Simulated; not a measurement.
**EuSi2: which magnetic order is lowest**

Wanted: the moments of EuSi2 and the energy of each order that was tried.

Main program and level: unnamed code; LDA with U = 6 eV on Eu f; plane-wave spin-polarised DFT, collinear, default PAW files, self-consistent single point.

**1. The starting structure**

Symmetry: P6/mmm, No. 191, hexagonal system. Conventional cell: a = 4.052 Å, b = 4.052 Å, c = 4.482 Å, α = 90.00°, β = 90.00°, γ = 120.00°. Nearest to Eu lie 12 Si at 3.24 Å. Nearest to Si lie 3 Si at 2.34 Å and 6 Eu at 3.24 Å. Farther neighbours are not listed.

Structure file:

```cif
data_structure
_symmetry_space_group_name_H-M 'P 1'
_symmetry_Int_Tables_number 1
_cell_length_a 4.0520
_cell_length_b 4.0520
_cell_length_c 4.4820
_cell_angle_alpha 90.000
_cell_angle_beta 90.000
_cell_angle_gamma 120.000
_cell_volume 63.73
loop_
_atom_site_label
_atom_site_type_symbol
_atom_site_fract_x
_atom_site_fract_y
_atom_site_fract_z
_atom_site_occupancy
Eu1 Eu 0.00000 0.00000 0.00000 1
Si2 Si 0.33333 0.66667 0.50000 1
Si3 Si 0.66667 0.33333 0.50000 1
```

**2. Start 1: ferro +**

The first start has every moment pointing the same way.

Contents of input.yaml:

```yaml
crystal:
  lattice:
    - [4.052, 0.0, 0.0]
    - [-2.026, 3.5091349361, 0.0]
    - [0.0, 0.0, 4.482]
  atoms:
    - { symbol: Eu, position: [0.0, 0.0, 0.0], spin: 7.0 }
    - { symbol: Si, position: [0.3333333333, 0.6666666667, 0.5] }
    - { symbol: Si, position: [0.6666666667, 0.3333333333, 0.5] }
magnetization:
  spin_polarized: true
kpoints:
  mp_grid: { grid: [10, 10, 8] }
hamiltonian:
  xc: lda
  hubbard: { sites: [{ species: Eu, l: f, u_eff: 6.0 }] }
scf:
  occupations: { method: fermi_dirac, width: 0.15 }
  lower_state_search: "off"
checkpoint:
  write: ground.run
  compress: false
  write_wavefunctions: false
  write_every: 100000
```

Launch:

```bash
$ dft run input.yaml --threads 2 --pin off --max-ram 5120MiB --backend cpu --events-out ev --progress --plain --runs-dir out
```

Numbers of over 12 decimals in the logs are rounded to 6 here.

Log:

```text
Eu: projections on atomic orbitals take those of the free atom [Kr 4d10] 4f7 5s2 5p6 5d0 6s2, of charge +0.00 (hamiltonian.pseudopotentials.projection_atoms); the dataset's partial waves leave at most 1.0e-3 of an orbital's norm unspanned inside its sphere
Si: projections on atomic orbitals take those of the free atom [Ne] 3s2 3p2, of charge +0.00 (hamiltonian.pseudopotentials.projection_atoms); the dataset's partial waves leave at most 6.1e-8 of an orbital's norm unspanned inside its sphere
Engine: dft, aarch64-unknown-linux-gnu
Pseudopotentials: kind: paw
Pseudopotential: Eu, paw, valence charge 17, recommended cutoff 420 eV (normal), Eu.paw
Pseudopotential: Si, paw, valence charge 4, recommended cutoff 420 eV (normal), Si.paw
Functional definition: SPW92
  exchange = slater_x
  correlation = pw_c
Crystal: 3 atoms, lattice volume = 63.730 Å³
Basis set: ecut = 420 eV, 1263 PW (Γ)
Bands: 20, of which v1, the nominal top of the filled ones, is band 13 counted from 1 (12 counted from 0)
Symmetry: 24 space group operations
Space group: P6/mmm (ITA 191), of the structure as read, at distance tolerance 4.0e-5 Å
Magnetic group: BNS 191.233 (UNI 1463), of the structure as read, at distance tolerance 4.0e-5 Å
k-points: 70 of 800
Non-local potential: Eu, projectors of the file, l = 0: 3, l = 1: 2, l = 2: 2, l = 3: 3
Non-local potential: Si, projectors of the file, l = 0: 2, l = 1: 2, l = 2: 2
PAW form: soft (Blöchl's): semilocal exchange-correlation on the pseudo side does not see the compensation charge
PAW frozen core: Eu, regenerated for the run's functional, and the local potential with it (the file was generated under x = pbe(κ = 0.804, μ = 0.219515), c = pbe(β = 0.066725))
PAW frozen core: Si, regenerated for the run's functional, and the local potential with it (the file was generated under x = pbe(κ = 0.804, μ = 0.219515), c = pbe(β = 0.066725))
PAW one-centre angular grid: Eu, 590 points (default); XC on 64 Gauss nodes
PAW one-centre angular grid: Si, 110 points (default); XC on 64 Gauss nodes
Initial density: superposition of atomic densities (chi_scale 0.1, normalization cell)
Starting moments: Σ|m| = 7 μB on 1 of 3 sites
Initial wavefunctions: pseudopotential atomic-orbital guess
Functional: x = slater, c = lda
SCF iter   1: F=—  HF=-9782.568836 eV  |F-HF|=—  |Δ(HF+E_count)|=         —  Δρ=2.54e-1 (↑2.54e-1 ↓1.94e-1)  dr2=2.40e0  dr2_m=2.92e1  M=7.384 μB ∫|m|=7.420 μB  β_m=1.00  ethr=3.10e-3  ⟨swp⟩=5.4  Hψ=14436  notcnv=0
preconditioner: auto → Kerker (q_TF=auto, 2.334 Å⁻¹)  [metal: Δε(μ)=0.029 eV  Ē_g=11.811 eV  σ=0.150 eV  W_gap=0.05  n_scr=20 (ndim 8)  ℏωp=22.3 eV  f_vac=0.000  D(μ)=1.47/eV (n_scr^D=8)]
spin=Collinear: Kerker preconditioning applied to the charge; magnetization (m = ρ↑ − ρ↓) channel mixes plain (no charge-response kernel on spin).
SCF iter   2: F=—  HF=-9775.788677 eV  |F-HF|=—  |Δ(HF+E_count)|=    6.78e0  Δρ=4.01e-2 (↑4.01e-2 ↓1.81e-2)  dr2=5.18e-1  dr2_m=4.22e-1  M=7.137 μB ∫|m|=7.215 μB  β_m=1.00  ethr=3.10e-3  ⟨swp⟩=3.2  Hψ=7902  notcnv=0  defer=187
SCF iter   3: F=—  HF=-9778.739560 eV  |F-HF|=—  |Δ(HF+E_count)|=    2.95e0  Δρ=8.84e-3 (↑8.84e-3 ↓5.92e-3)  dr2=1.02e-1  dr2_m=5.90e-3  M=7.051 μB ∫|m|=7.138 μB  β_m=1.00  ethr=2.07e-3  ⟨swp⟩=3.3  Hψ=7744  notcnv=0  defer=192
SCF iter   4: F=—  HF=-9781.098664 eV  |F-HF|=—  |Δ(HF+E_count)|=    2.36e0  Δρ=7.30e-3 (↑7.30e-3 ↓2.55e-3)  dr2=1.38e-2  dr2_m=1.21e-2  M=7.017 μB ∫|m|=7.105 μB  β_m=0.30  ethr=4.08e-4  ⟨swp⟩=2.9  Hψ=5876  notcnv=0  defer=196
SCF iter   5: F=—  HF=-9783.137344 eV  |F-HF|=—  |Δ(HF+E_count)|=    2.04e0  Δρ=5.24e-3 (↑1.32e-3 ↓5.24e-3)  dr2=1.11e-2  dr2_m=5.68e-3  M=7.029 μB ∫|m|=7.114 μB  β_m=1.00  ethr=5.52e-5  ⟨swp⟩=2.7  Hψ=6286  notcnv=0  defer=198
SCF iter   6: F=—  HF=-9783.768203 eV  |F-HF|=—  |Δ(HF+E_count)|=   6.31e-1  Δρ=6.28e-3 (↑6.28e-3 ↓1.33e-3)  dr2=1.44e-2  dr2_m=7.85e-3  M=7.004 μB ∫|m|=7.088 μB  β_m=0.30  ethr=4.43e-5  ⟨swp⟩=2.7  Hψ=5378  notcnv=0  defer=198
SCF iter   7: F=—  HF=-9783.998329 eV  |F-HF|=—  |Δ(HF+E_count)|=   2.30e-1  Δρ=2.68e-3 (↑2.68e-3 ↓1.39e-3)  dr2=1.33e-3  dr2_m=2.37e-3  M=7.011 μB ∫|m|=7.094 μB  β_m=1.00  ethr=4.43e-5  ⟨swp⟩=2.0  Hψ=5126  notcnv=0  defer=199
SCF iter   8: F=—  HF=-9784.117592 eV  |F-HF|=—  |Δ(HF+E_count)|=   1.19e-1  Δρ=5.35e-4 (↑5.35e-4 ↓2.93e-4)  dr2=1.05e-4  dr2_m=6.02e-5  M=7.017 μB ∫|m|=7.100 μB  β_m=1.00  ethr=5.32e-6  ⟨swp⟩=2.0  Hψ=4440  notcnv=0  defer=196
SCF iter   9: F=—  HF=-9784.165890 eV  |F-HF|=—  |Δ(HF+E_count)|=   4.83e-2  Δρ=4.06e-4 (↑4.06e-4 ↓3.53e-4)  dr2=1.83e-4  dr2_m=2.42e-5  M=7.017 μB ∫|m|=7.100 μB  β_m=1.00  ethr=4.21e-7  ⟨swp⟩=3.0  Hψ=5239  notcnv=0  defer=195
SCF iter  10: F=—  HF=-9784.189975 eV  |F-HF|=—  |Δ(HF+E_count)|=   2.41e-2  Δρ=3.38e-4 (↑3.38e-4 ↓2.03e-4)  dr2=9.26e-6  dr2_m=4.25e-5  M=7.015 μB ∫|m|=7.098 μB  β_m=0.30  ethr=4.21e-7  ⟨swp⟩=2.0  Hψ=4658  notcnv=0  defer=193
Mixer restart at iter 10: flushing history
spin-set hold released at iteration 10 (site moments contracting): the magnetisation degrees of freedom join the quasi-Newton model from the next iteration; the mixer history was flushed
SCF iter  11: F=—  HF=-9784.201553 eV  |F-HF|=—  |Δ(HF+E_count)|=   1.16e-2  Δρ=2.92e-4 (↑1.46e-4 ↓2.92e-4)  dr2=3.08e-5  dr2_m=2.38e-5  M=7.016 μB ∫|m|=7.098 μB  β_m=0.65  ethr=3.70e-8  ⟨swp⟩=3.1  Hψ=5365  notcnv=0  defer=193
SCF iter  12: F=—  HF=-9784.213598 eV  |F-HF|=—  |Δ(HF+E_count)|=   1.20e-2  Δρ=1.34e-3 (↑1.34e-3 ↓1.38e-4)  dr2=7.85e-4  dr2_m=3.15e-4  M=7.012 μB ∫|m|=7.094 μB  β_m=0.49  ethr=3.70e-8  ⟨swp⟩=3.1  Hψ=6814  notcnv=0  defer=193
SCF iter  13: F=—  HF=-9784.213290 eV  |F-HF|=—  |Δ(HF+E_count)|=   3.07e-4  Δρ=2.67e-4 (↑2.67e-4 ↓1.57e-4)  dr2=5.94e-6  dr2_m=2.62e-5  M=7.015 μB ∫|m|=7.097 μB  β_m=0.74  ethr=3.70e-8  ⟨swp⟩=3.0  Hψ=5575  notcnv=0  defer=192
SCF iter  14: F=—  HF=-9784.213300 eV  |F-HF|=—  |Δ(HF+E_count)|=   9.12e-6  Δρ=1.11e-4 (↑1.11e-4 ↓4.05e-5)  dr2=2.70e-6  dr2_m=3.32e-6  M=7.015 μB ∫|m|=7.097 μB  β_m=0.87  ethr=2.38e-8  ⟨swp⟩=2.0  Hψ=3952  notcnv=0  defer=192
iter 15 met the thresholds in force, and the SCF goes on: an eigenvalue changes by 0.63 meV, over its tolerance of 0.50 meV (output.eigenvalues, Limitations)
SCF iter  15: F=-9784.213300 eV  HF=-9784.213300 eV  |F-HF|=6.62e-9  |Δ(HF+E_count)|=   2.39e-8  Δρ=1.96e-6 (↑1.48e-6 ↓1.96e-6)  dr2=9.01e-9  dr2_m=2.46e-10  M=7.016 μB ∫|m|=7.097 μB  β_m=0.87  ethr=4.00e-10  ⟨swp⟩=8.4  Hψ=14848  notcnv=0
SCF iter  16: F=-9784.213300 eV  HF=-9784.213300 eV  |F-HF|=9.09e-12  |Δ(HF+E_count)|=   2.24e-9  Δρ=1.09e-6 (↑1.09e-6 ↓5.20e-7)  dr2=1.15e-9  dr2_m=1.48e-10  M=7.016 μB ∫|m|=7.097 μB  ethr=3.60e-11  ⟨swp⟩=1.0  Hψ=7828  notcnv=0
SCF 1 converged in 16 iterations: F = -9784.213300 eV  dr2 = 1.15e-9
  greatest PAW one-centre occupation: 1.000 electrons in one spin orbital (limit 2), on the Eu atom at site 0 (counted from 0), in its partial waves of l = 0
SCF converged after 16 iterations
an eigenvalue changed by more than its tolerance at an iteration that met the thresholds in force, so the SCF went on 1 time: the last check found none over its tolerance
Magnetization: 7.0155 μB (16.0078 up, 8.9922 down)
Absolute magnetization: 7.0972 μB (∫|ρ↑−ρ↓|, with the PAW one-centre terms)
Spin contamination: 0.0984 ħ² per cell (⟨S²⟩ above its minimum at these occupations)
Per-site moments (μB) at R_I (Å): [(6.870725, 1.336333), (-0.015968, 0.965012), (-0.015968, 0.965012)]
Free energy (F): -9784.213300 eV
Harris-Foulkes:  -9784.213300 eV  (|F-HF|=9.09e-12)
Internal energy: -9784.112457 eV  (E = F + TS)
E sigma→0 (E₀):  -9784.162878 eV
Entropy (-TS):   -0.100843 eV (-33.614 meV/atom)
Fermi energy:    10.421128 eV
--- Per-component energies (eV) ---
  E_band       = 11.082274
  E_kinetic    = 435.811422
  E_local      = -2163.061410  (includes V_loc(G=0)·N_el)
  E_nonlocal   = 534.926108
  E_hartree    = 878.374399
  E_xc         = -286.739687
  E_vxc        = -298.664153  (∫ρ·V_xc dr)
  E_hubbard    = 0.251757  (on-site DFT+U / exact-exchange correction)
  E_vhub       = -20.312380  (the Hubbard potential's part of the band-sum identity)
  E_paw        = -7162.153429  (= ΣΔE_a)
  E_vpaw       = -234.364779  (= ΣTr[D̂ρ^β])
  E_aug_tail   = 0.000011  (compensation charges beyond the density's cutoff)
  E_ewald      = -2022.825178
  E_core_change = 1.303550  (= ΣΔE_core)
  E_smearing   = -0.100843  (= −TS)
  E_closure    = 0.000000  (closes the sum)
  Σ components = -9784.213300   (vs F -9784.213300, Δ=0.00e0)
Occupation matrices written to <dir>
```

Wall time 9.3 s (2 threads of Arm Neoverse V2, shared host); peak memory 0.46 GiB; 17 s of CPU time.

Site moment by atom:

| atom | site moment (μB) |
| --- | --- |
| Eu1 | 6.87 |
| Si2 | -0.02 |
| Si3 | -0.02 |

The run ends ferromagnetic, with moments up to 6.87 μB.

**3. Run 2 (antiferro q=(0,1/2,1/2) +−)**

Wavevectors q are in fractions of the reciprocal vectors of the first cell as typed.

Now an order with opposed moments, at the same cutoff and smearing.

This order needs a doubled cell of 6 atoms.

input.yaml, the sections that differ from step 2:

```yaml
crystal:
  lattice:
    - [4.052, 0.0, 0.0]
    - [-4.052, 7.0182698722, 0.0]
    - [-2.026, 3.5091349361, 4.482]
  atoms:
    - { symbol: Eu, position: [0.0, 0.0, 0.0], spin: 7.0 }
    - { symbol: Eu, position: [0.0, 0.5, 0.0], spin: -7.0 }
    - { symbol: Si, position: [0.3333333333, 0.0833333333, 0.5] }
    - { symbol: Si, position: [0.3333333333, 0.5833333333, 0.5] }
    - { symbol: Si, position: [0.6666666667, 0.9166666666, 0.5] }
    - { symbol: Si, position: [0.6666666667, 0.4166666666, 0.5] }
kpoints:
  mp_grid: { grid: [9, 9, 9] }
# magnetization, hamiltonian, scf, checkpoint: as in step 2
```

Log:

```text
[...]
band count auto-derived: 40, from the close of a first SCF at 39 (N_el = 50.0; filled up to band 25; 39 by the electrons, moments and atoms)
[...]
Crystal: 6 atoms, lattice volume = 127.459 Å³
Basis set: ecut = 420 eV, 2495 PW (Γ)
Bands: 39, of which v1, the nominal top of the filled ones, is band 25 counted from 1 (24 counted from 0)
Symmetry: 8 space group operations
[...]
k-points: 125 of 729
[...]
Starting moments: Σ|m| = 14 μB on 2 of 6 sites
Starting magnetic order: antiferromagnet; a translation exchanges its spin sublattices: spin-degenerate at every k-point
[...]
SCF iter   1: F=—  HF=-19565.305455 eV  |F-HF|=—  |Δ(HF+E_count)|=         —  Δρ=2.26e-1 (↑2.26e-1 ↓2.26e-1)  dr2=4.87e0  dr2_m=5.84e1  M=0.000 μB ∫|m|=14.790 μB  β_m=1.00  ethr=3.10e-3  ⟨swp⟩=6.9  Hψ=25586  notcnv=0
[...]
SCF iter   9: F=—  HF=-19568.338448 eV  |F-HF|=—  |Δ(HF+E_count)|=   1.04e-1  Δρ=3.48e-4 (↑3.48e-4 ↓3.48e-4)  dr2=3.01e-4  dr2_m=5.22e-5  M=0.000 μB ∫|m|=14.228 μB  β_m=0.30  ethr=4.34e-7  ⟨swp⟩=3.0  Hψ=8158  notcnv=0  defer=168
[...]
spin-set hold released at iteration 9 (settled: charge residual and site-moment steps within their bounds): the magnetisation degrees of freedom join the quasi-Newton model from the next iteration; the mixer history was flushed
SCF iter  10: F=—  HF=-19568.386322 eV  |F-HF|=—  |Δ(HF+E_count)|=   4.79e-2  Δρ=3.75e-4 (↑3.75e-4 ↓3.75e-4)  dr2=1.57e-4  dr2_m=1.19e-4  M=0.000 μB ∫|m|=14.227 μB  β_m=0.64  ethr=4.34e-7  ⟨swp⟩=2.0  Hψ=7856  notcnv=0  defer=167
[...]
SCF iter  14: F=-19568.434547 eV  HF=-19568.434547 eV  |F-HF|=2.08e-8  |Δ(HF+E_count)|=   8.13e-6  Δρ=3.61e-6 (↑3.61e-6 ↓3.61e-6)  dr2=2.95e-8  dr2_m=9.71e-9  M=0.000 μB ∫|m|=14.223 μB  ethr=2.00e-10  ⟨swp⟩=18.0  Hψ=33591  notcnv=0
SCF 1, on 39 bands, converged in 14 iterations: F = -19568.434547 eV; the run's SCF on all bands comes behind
[...]
The result of the SCF on 39 bands, without forces or a stress, told ahead of the SCF on all bands, whose result is the run's:
SCF converged after 14 iterations
Magnetization: 0.0000 μB (25.0000 up, 25.0000 down)
Absolute magnetization: 14.2233 μB (∫|ρ↑−ρ↓|, with the PAW one-centre terms)
[...]
Per-site moments (μB) at R_I (Å): [(6.882480, 1.336333), (-6.882480, 1.336333), (-1.7876161547189844e-16, 0.965012), (1.8250299267355488e-16, 0.965012), (-1.0877825048597272e-16, 0.965012), (1.5038285521766188e-16, 0.965012)]
Free energy (F): -19568.434547 eV
[...]
Internal energy: -19568.229062 eV  (E = F + TS)
E sigma→0 (E₀):  -19568.331804 eV
Entropy (-TS):   -0.205486 eV (-34.248 meV/atom)
Fermi energy:    10.417970 eV
[...]
--- Band table (eV; the first three rows and the last of 250) ---
  k-point 0 ↑: bands = [... 21 lower, 8.3955, 8.4400, 8.6565, 9.6173, 10.0288, 10.5121, 12.1251, 12.1285, ... 10 higher]
  k-point 1 ↑: bands = [... 21 lower, 8.4182, 8.4269, 8.4828, 10.0493, 10.1510, 10.3501, 11.7884, 11.7890, ... 10 higher]
  k-point 2 ↑: bands = [... 21 lower, 8.4426, 8.5344, 8.8443, 9.8396, 10.1076, 11.2162, 11.2210, 11.2847, ... 10 higher]
  k-point 124 ↓: bands = [... 21 lower, 8.4275, 8.5190, 8.8214, 10.5983, 10.9778, 11.6797, 12.8818, 12.9354, ... 10 higher]
Bands: 40, of which v1, the nominal top of the filled ones, is band 25 counted from 1 (24 counted from 0)
[...]
Starting moments: Σ|m| = 14 μB on 2 of 6 sites; this step starts from the density that it was given
iter 1 solved again at ethr=1.13e-6 eV; its pass at ethr=3.10e-3 eV (dr2=5.66e-4 eV) is discarded
SCF iter   1: F=—  HF=-19568.434617 eV  |F-HF|=—  |Δ(HF+E_count)|=         —  Δρ=3.66e-6 (↑3.66e-6 ↓3.66e-6)  dr2=2.22e-8  dr2_m=9.24e-9  M=0.000 μB ∫|m|=14.223 μB  β_m=0.30  ethr=1.13e-6  ⟨swp⟩=2.9  Hψ=40858  notcnv=0
eigensolver tolerance schedule: the retry pair's looser diagonalisation over-reported the residual by 25497.59 of it (diagonalisation noise at an unbounded share of the residual, at the tolerance the schedule requests for it); recorded, not acted on — ethr = c·dr2/N_el stays at c = 1.0e-1
[...]
SCF iter   2: F=—  HF=-19568.434547 eV  |F-HF|=—  |Δ(HF+E_count)|=   7.00e-5  Δρ=2.69e-6 (↑2.69e-6 ↓2.69e-6)  dr2=2.06e-8  dr2_m=5.40e-9  M=0.000 μB ∫|m|=14.223 μB  β_m=0.57  ethr=4.44e-11  ⟨swp⟩=12.4  Hψ=26752  notcnv=0
SCF iter   3: F=-19568.434547 eV  HF=-19568.434547 eV  |F-HF|=6.95e-10  |Δ(HF+E_count)|=  8.84e-10  Δρ=1.53e-6 (↑1.53e-6 ↓1.53e-6)  dr2=5.53e-9  dr2_m=2.04e-9  M=0.000 μB ∫|m|=14.223 μB  ethr=4.12e-11  ⟨swp⟩=1.5  Hψ=12080  notcnv=0
SCF 2 converged in 3 iterations: F = -19568.434547 eV  dr2 = 5.53e-9
SCF converged after 17 iterations (14 of them on 39 bands)
Magnetization: 0.0000 μB (25.0000 up, 25.0000 down)
Absolute magnetization: 14.2233 μB (∫|ρ↑−ρ↓|, with the PAW one-centre terms)
[...]
Per-site moments (μB) at R_I (Å): [(6.882492, 1.336333), (-6.882492, 1.336333), (-1.4870928344661232e-16, 0.965012), (1.0042554382178807e-16, 0.965012), (-7.495641494685424e-17, 0.965012), (8.47311696780973e-17, 0.965012)]
Free energy (F): -19568.434547 eV
[...]
Internal energy: -19568.229063 eV  (E = F + TS)
E sigma→0 (E₀):  -19568.331805 eV
Entropy (-TS):   -0.205484 eV (-34.247 meV/atom)
Fermi energy:    10.417977 eV
[...]
--- Band table (eV; the first three rows and the last of 250) ---
  k-point 0 ↑: bands = [... 21 lower, 8.3954, 8.4399, 8.6565, 9.6173, 10.0288, 10.5122, 12.1251, 12.1285, ... 11 higher]
  k-point 1 ↑: bands = [... 21 lower, 8.4181, 8.4268, 8.4827, 10.0493, 10.1510, 10.3501, 11.7884, 11.7890, ... 11 higher]
  k-point 2 ↑: bands = [... 21 lower, 8.4425, 8.5343, 8.8443, 9.8396, 10.1076, 11.2162, 11.2210, 11.2847, ... 11 higher]
  k-point 124 ↓: bands = [... 21 lower, 8.4274, 8.5190, 8.8214, 10.5983, 10.9778, 11.6797, 12.8818, 12.9354, ... 11 higher]
Occupation matrices written to <dir>
```

It took 45 s on 2 threads; peak memory 1.2 GiB.

Site moment by atom:

| atom | site moment (μB) |
| --- | --- |
| Eu1 | 6.88 |
| Eu2 | -6.88 |
| Si3 | 0.00 |
| Si4 | 0.00 |
| Si5 | 0.00 |
| Si6 | 0.00 |

The run ends antiferromagnetic, with moments up to 6.88 μB, 1.32 meV an atom below the first run in free energy.

(Continued in part 2 of 2.)

[Logs and program files are shortened in this print: banners, set-up blocks, solver, clock and traceback lines can be left out without a mark of their own.]

[Logs are printed without paths, hosts, clocks, repeated set-up lines and the standing remarks that a program may print on its own settings, such as how far it seeks lower states.]

[Hosts, paths, dates, database ids (printed as entryN), source tags and the programs' standing remarks are cut or masked in the printed files.]

[Where a cell is said to come from a database of computed structures, the database is the Materials Project.]
